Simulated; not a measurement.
**Magnetic state of EuCu2Ge2 from several starts**

Wanted: the moments of EuCu2Ge2 and the energy of each order that was tried.

Method: LDA with U = 3.6 eV on Eu f; plane-wave spin-polarised DFT, collinear, default PAW files, self-consistent single point.

Report form: the programs' logs are mostly left out.

In doubt: couplings from runs with rigid moments are approximate, which bears on exchange couplings and what follows from them.

## 1. Set-up

Symmetry: I4/mmm, No. 139, tetragonal system. The conventional cell has a = 4.167 Å, b = 4.167 Å, c = 10.176 Å, α = 90.00°, β = 90.00°, γ = 90.00°. Nearest to Eu lie 8 Ge at 3.21 Å and 8 Cu at 3.29 Å. Nearest to Cu lie 4 Ge at 2.45 Å and 4 Cu at 2.95 Å and 4 Eu at 3.29 Å. Nearest to Ge lie 4 Cu at 2.45 Å and 1 Ge at 2.53 Å and 4 Eu at 3.21 Å. Farther neighbours are not listed.

## 2. Start 1: ferro +

A self-consistent run from these starting moments shows which magnetic state they lead to.

All moments start parallel, the simplest order.

Input file input.yaml:

```yaml
crystal:
  lattice:
    - [-2.0836735606, 2.0836735606, 5.0880753189]
    - [2.0836735606, -2.0836735606, 5.0880753189]
    - [2.0836735606, 2.0836735606, -5.0880753189]
  atoms:
    - { symbol: Eu, position: [0.0, 0.0, 0.0], spin: 7.0 }
    - { symbol: Cu, position: [0.25, 0.75, 0.5] }
    - { symbol: Cu, position: [0.75, 0.25, 0.5] }
    - { symbol: Ge, position: [0.62407861, 0.62407861, 0.0] }
    - { symbol: Ge, position: [0.37592139, 0.37592139, 0.0] }
magnetization:
  spin_polarized: true
kpoints:
  mp_grid: { grid: [12, 12, 12] }
hamiltonian:
  xc: lda
  hubbard:
    sites: [{ species: Eu, l: f, u_eff: 3.6 }]
    projectors: ortho-atomic
scf:
  occupations: { method: fermi_dirac, width: 0.1 }
checkpoint:
  write: ground.run
  compress: false
  write_wavefunctions: false
  write_every: 100000
output:
  write_density: true
  write_potential: true
  elf: true
  volumetric_format: npy
```

On the command line:

```sh
> dft run input.yaml --threads 4 --pin off --max-ram 8192MiB --backend cpu --events-out ev --progress --plain --runs-dir out
```

Wall time 1.7 min (4 threads of Arm Neoverse V1, shared host); peak memory 1.5 GiB.

Site moment by atom:

```
atom  site moment (μB)
 Eu1              6.81
 Cu2             -0.01
 Cu3             -0.01
 Ge4             -0.01
 Ge5             -0.01
```

The run ends ferromagnetic, with moments up to 6.81 μB.

Spin density in the ac plane of the conventional cell at fractional y = 0.000, with atoms of Eu and Cu and Ge within 0.2 Å of it.

Values in e/Å³, 24 rows by 14 columns, each cell a mean:
```
 9  4  1  0  0  0  0  0  0  0  0  0  2  7
 1  1  0  0  0  0  0  0  0  0  0  0  0  1
 0  0  0  0  0  0  0  0  0  0  0  0  0  0
 0  0  0  0  0  0  0  0  0  0  0  0  0  0
 0  0  0  0  0  0  0  0  0  0  0  0  0  0
 0  0  0  0  0  0  0  0  0  0  0  0  0  0
 0  0  0  0  0  0  0  0  0  0  0  0  0  0
 0  0  0  0  0  0  0  0  0  0  0  0  0  0
 0  0  0  0  0  0  0  0  0  0  0  0  0  0
 0  0  0  0  0  0  0  0  0  0  0  0  0  0
 0  0  0  0  0  0  0  0  0  0  0  0  0  0
 0  0  0  0  0  0  0  0  0  0  0  0  0  0
 0  0  0  0  0  0  0  0  0  0  0  0  0  0
 0  0  0  0  0  0  0  0  0  0  0  0  0  0
 0  0  0  0  0  0  0  0  0  0  0  0  0  0
 0  0  0  0  0  0  0  0  0  0  0  0  0  0
 0  0  0  0  0  0  0  0  0  0  0  0  0  0
 0  0  0  0  0  0  0  0  0  0  0  0  0  0
 0  0  0  0  0  0  0  0  0  0  0  0  0  0
 0  0  0  0  0  0  0  0  0  0  0  0  0  0
 0  0  0  0  0  0  0  0  0  0  0  0  0  0
 0  0  0  0  0  0  0  0  0  0  0  0  0  0
 3  2  0  0  0  0  0  0  0  0  0  0  1  2
14  6  1  0  0  0  0  0  0  0  0  0  3 10
```
Columns run along a (4.2 Å), rows up along c (10.2 Å), edges of the conventional cell, whose origin can differ from the input's. Atoms in or near the plane, at fractional coordinates: Eu at (0.00, 0.00), Cu at (0.50, 0.25), Cu at (0.50, 0.75), Ge at (0.00, 0.62), Ge at (0.00, 0.38).

Valence density in the ac plane of the conventional cell at fractional y = 0.000, with atoms of Eu and Cu and Ge within 0.2 Å of it. It is the smooth field of the valence electrons, not physical close to the nuclei.

Ten steps, logarithmic in the rise over the least value, from '0' (0 e/Å³) to '9' (48 e/Å³), each cell a mean:
```
65420000001246
43210000000123
10000000000001
00000011100000
00001356420000
00002599741000
11012588631001
43111233211124
96310000001148
86210000000147
22100000000012
11000000000001
11000000000011
53100000000124
96310000000148
85210011101137
21111356421112
00002599741000
00001588631000
00000133210000
00000000000000
21100000000012
54310000000235
76420000001356
```
Columns run along a (4.2 Å), rows up along c (10.2 Å), edges of the conventional cell, whose origin can differ from the input's. Atoms in or near the plane, at fractional coordinates: Eu at (0.00, 0.00), Cu at (0.50, 0.25), Cu at (0.50, 0.75), Ge at (0.00, 0.62), Ge at (0.00, 0.38).

ELF in the ac plane of the conventional cell at fractional y = 0.000, with atoms of Eu and Cu and Ge within 0.2 Å of it. It is the smooth field of the valence electrons, not physical close to the nuclei.

Values, 24 rows by 14 columns, each cell a mean:
```
0.37 0.64 0.74 0.53 0.18 0.07 0.10 0.11 0.08 0.08 0.32 0.67 0.75 0.51
0.73 0.70 0.56 0.28 0.11 0.12 0.19 0.22 0.16 0.10 0.16 0.42 0.65 0.72
0.36 0.29 0.18 0.11 0.15 0.22 0.26 0.27 0.25 0.19 0.12 0.12 0.22 0.33
0.06 0.07 0.10 0.17 0.21 0.21 0.20 0.20 0.20 0.22 0.20 0.13 0.08 0.07
0.13 0.15 0.19 0.20 0.19 0.22 0.32 0.35 0.26 0.19 0.19 0.20 0.17 0.14
0.28 0.29 0.28 0.21 0.19 0.31 0.66 0.79 0.48 0.23 0.18 0.24 0.29 0.29
0.35 0.38 0.40 0.30 0.20 0.26 0.52 0.64 0.40 0.22 0.23 0.36 0.39 0.36
0.19 0.28 0.40 0.43 0.29 0.20 0.22 0.24 0.21 0.23 0.37 0.43 0.34 0.22
0.09 0.09 0.32 0.46 0.48 0.33 0.24 0.22 0.27 0.40 0.49 0.41 0.20 0.04
0.06 0.13 0.33 0.46 0.52 0.41 0.30 0.28 0.35 0.48 0.51 0.41 0.24 0.07
0.31 0.36 0.43 0.48 0.44 0.30 0.20 0.18 0.24 0.37 0.47 0.46 0.40 0.33
0.53 0.53 0.51 0.45 0.33 0.20 0.12 0.10 0.14 0.25 0.39 0.49 0.53 0.53
0.45 0.47 0.49 0.47 0.36 0.23 0.14 0.12 0.17 0.29 0.42 0.48 0.48 0.46
0.19 0.27 0.39 0.47 0.48 0.36 0.25 0.23 0.29 0.42 0.50 0.44 0.34 0.22
0.06 0.08 0.31 0.46 0.52 0.40 0.30 0.28 0.34 0.47 0.51 0.40 0.20 0.03
0.08 0.14 0.34 0.46 0.42 0.27 0.21 0.20 0.22 0.33 0.46 0.43 0.25 0.08
0.29 0.34 0.41 0.38 0.24 0.22 0.31 0.35 0.25 0.20 0.30 0.42 0.39 0.31
0.35 0.36 0.36 0.25 0.19 0.31 0.66 0.79 0.48 0.23 0.20 0.31 0.37 0.35
0.22 0.23 0.24 0.20 0.18 0.27 0.53 0.64 0.41 0.22 0.18 0.22 0.24 0.22
0.08 0.10 0.15 0.20 0.20 0.20 0.23 0.24 0.21 0.20 0.21 0.18 0.13 0.09
0.12 0.11 0.09 0.13 0.20 0.23 0.23 0.22 0.23 0.22 0.17 0.11 0.10 0.12
0.56 0.48 0.30 0.14 0.11 0.19 0.26 0.27 0.23 0.15 0.11 0.21 0.39 0.52
0.67 0.74 0.68 0.40 0.13 0.09 0.14 0.17 0.12 0.09 0.23 0.55 0.73 0.70
0.16 0.56 0.76 0.58 0.20 0.06 0.08 0.09 0.06 0.09 0.37 0.70 0.72 0.33
```
Columns run along a (4.2 Å), rows up along c (10.2 Å), edges of the conventional cell, whose origin can differ from the input's. Atoms in or near the plane, at fractional coordinates: Eu at (0.00, 0.00), Cu at (0.50, 0.25), Cu at (0.50, 0.75), Ge at (0.00, 0.62), Ge at (0.00, 0.38).

## 3. Run 2 (antiferro q=(0,0,1/2) +−)

Wavevectors q are in fractions of the reciprocal vectors of the first cell as typed.

Now an order with opposed moments, at the same cutoff and smearing.

The cell is doubled to 10 atoms to hold this order.

input.yaml, the sections that differ from step 2:

```yaml
crystal:
  lattice:
    - [-2.0836735606, 2.0836735606, 5.0880753189]
    - [2.0836735606, -2.0836735606, 5.0880753189]
    - [4.1673471212, 4.1673471212, -10.1761506378]
  atoms:
    - { symbol: Eu, position: [0.0, 0.0, 0.0], spin: 7.0 }
    - { symbol: Eu, position: [0.0, 0.0, 0.5], spin: -7.0 }
    - { symbol: Cu, position: [0.25, 0.75, 0.25] }
    - { symbol: Cu, position: [0.25, 0.75, 0.75] }
    - { symbol: Cu, position: [0.75, 0.25, 0.25] }
    - { symbol: Cu, position: [0.75, 0.25, 0.75] }
    - { symbol: Ge, position: [0.62407861, 0.62407861, 0.0] }
    - { symbol: Ge, position: [0.62407861, 0.62407861, 0.5] }
    - { symbol: Ge, position: [0.37592139, 0.37592139, 0.0] }
    - { symbol: Ge, position: [0.37592139, 0.37592139, 0.5] }
kpoints:
  mp_grid: { grid: [12, 12, 6] }
# magnetization, hamiltonian, scf, checkpoint: as in step 2
# output: removed
```

Wall time 6.3 min (4 threads); peak memory 4.5 GiB.

The run was cut off at its time limit.

The program's message: “Error: SIGTERM received: cancelled by the caller after 6 completed SCF iterations”

## 4. Run 3 (antiferro q=(1/2,1/2,1/2) +−)

This order needs a doubled cell of 10 atoms.

input.yaml, the sections that differ from step 3:

```yaml
crystal:
  lattice:
    - [-4.1673471212, 4.1673471212, 10.1761506378]
    - [0.0, 0.0, 10.1761506378]
    - [0.0, 4.1673471212, 0.0]
  atoms:
    - { symbol: Eu, position: [0.0, 0.0, 0.0], spin: 7.0 }
    - { symbol: Eu, position: [0.5, 0.0, 0.0], spin: -7.0 }
    - { symbol: Cu, position: [0.5, 0.75, 0.5] }
    - { symbol: Cu, position: [0.0, 0.75, 0.5] }
    - { symbol: Cu, position: [0.0, 0.25, 0.5] }
    - { symbol: Cu, position: [0.5, 0.25, 0.5] }
    - { symbol: Ge, position: [0.0, 0.62407861, 0.0] }
    - { symbol: Ge, position: [0.5, 0.62407861, 0.0] }
    - { symbol: Ge, position: [0.0, 0.37592139, 0.0] }
    - { symbol: Ge, position: [0.5, 0.37592139, 0.0] }
kpoints:
  mp_grid: { grid: [6, 12, 12] }
# magnetization, hamiltonian, scf, checkpoint: as in step 3
```

The job ended after 6.3 min (4 threads; peak memory 3.3 GiB).

Site moment by atom:

```
atom  site moment (μB)
 Eu1              6.81
 Eu2             -6.81
 Cu3              0.00
 Cu4              0.00
 Cu5              0.00
 Cu6              0.00
 Ge7              0.01
 Ge8             -0.01
 Ge9              0.01
Ge10             -0.01
```

The run ends antiferromagnetic, with moments up to 6.81 μB, 0.486 meV an atom below the first run in free energy.

## 5. Run 4 (antiferro q=(0,1/2,0) +−)

The cell is doubled to 10 atoms to hold this order.

This run holds the same structure in another cell (a 11.760 → 5.880 Å, b 10.176 → 11.760 Å, c 4.167 → 5.880 Å, α 90.0 → 138.5°, β 69.2 → 138.5°, γ 30.1 → 60.2°).

input.yaml, the sections that differ from step 4:

```yaml
crystal:
  lattice:
    - [-2.0836735606, 2.0836735606, 5.0880753189]
    - [4.1673471212, -4.1673471212, 10.1761506378]
    - [2.0836735606, 2.0836735606, -5.0880753189]
  atoms:
    - { symbol: Eu, position: [0.0, 0.0, 0.0], spin: 7.0 }
    - { symbol: Eu, position: [0.0, 0.5, 0.0], spin: -7.0 }
    - { symbol: Cu, position: [0.25, 0.375, 0.5] }
    - { symbol: Cu, position: [0.25, 0.875, 0.5] }
    - { symbol: Cu, position: [0.75, 0.125, 0.5] }
    - { symbol: Cu, position: [0.75, 0.625, 0.5] }
    - { symbol: Ge, position: [0.62407861, 0.312039305, 0.0] }
    - { symbol: Ge, position: [0.62407861, 0.812039305, 0.0] }
    - { symbol: Ge, position: [0.37592139, 0.187960695, 0.0] }
    - { symbol: Ge, position: [0.37592139, 0.687960695, 0.0] }
kpoints:
  mp_grid: { grid: [12, 6, 12] }
# magnetization, hamiltonian, scf, checkpoint: as in step 4
```

It took 6.5 min on 4 threads; peak memory 6.3 GiB.

Residual by cycle:

cycle, log10 residual and a bar from the least value:
```
        1        1.9 ##############################
        2        0.8 ######################
        3        0.0 ################
        4        0.1 #################
        5       -0.5 ############
        6       -0.8 ###########
        7       -1.9 ###
        8       -2.2 
        9       -2.1 #
```

The run was cut off at its time limit.

After 9 cycles the residual stands at 0.0082.

## 6. The states side by side

Lowest of the starts tried; no proof of the ground state. Ranking, by row:

```
                 typed order        final state  order kept  energy over the lowest (meV an atom)  energy (meV a magnetic atom)  largest moment (μB)  net moment (μB a cell)  atoms
antiferro q=(1/2,1/2,1/2) +-  antiferromagnetic         yes                                     0                             0                 6.81                       0     10
                     ferro +      ferromagnetic         yes                                 0.486                         2.428                 6.81                   6.944      5
```

## 7. Summary of results

| Property | Result |
| --- | --- |
| lowest state found | antiferromagnetic (typed antiferro q=(1/2,1/2,1/2) +−) |
| largest site moment in that state | 6.81 μB |
| net moment a cell in that state | 0 μB |
| next state | ferromagnetic, 2.43 meV a magnetic atom higher |

Of the runs that finished, the antiferromagnetic state from the start «antiferro q=(1/2,1/2,1/2) +−» lies lowest, with moments up to 6.81 μB, 2.4 meV a magnetic atom below the next, a ferromagnetic state. The moments on Eu change by no more than 1 % between the orders, so they keep their size. A coupling run on the lowest state with moments reads a negative rotation (-3.7 meV a cell at q = (0.00, 0.00, 0.33) of its cell, a point of a coarse mesh), so another order, collinear or not, may lie lower; for orders in the ranking the self-consistent energies outweigh this reading. Not in the ranking, since the run did not finish: «antiferro q=(0,0,1/2) +−» and «antiferro q=(0,1/2,0) +−».

**Limits.** Only free energies at a smearing of 0.1 eV are compared; with states at the Fermi level the differences shift at zero width. Only 2 distinct collinear end states were compared; further patterns, canted and longer-period orders are not in the ranking. The cell is a computed entry of a database, at its computed volume; whether it is the phase that this substance takes at low temperature was not checked, so the results belong to this structure alone. The 4f shell is half filled, so it carries no orbital moment to first order.

[Logs and program files are shortened in this print: banners, set-up blocks, solver, clock and traceback lines can be left out without a mark of their own.]

[Logs are printed without paths, hosts, clocks, repeated set-up lines and the standing remarks that a program may print on its own settings, such as how far it seeks lower states.]

[Hosts, paths, dates, database ids (printed as entryN), source tags and the programs' standing remarks are cut or masked in the printed files.]

[Where a cell is said to come from a database of computed structures, the database is the Materials Project.]
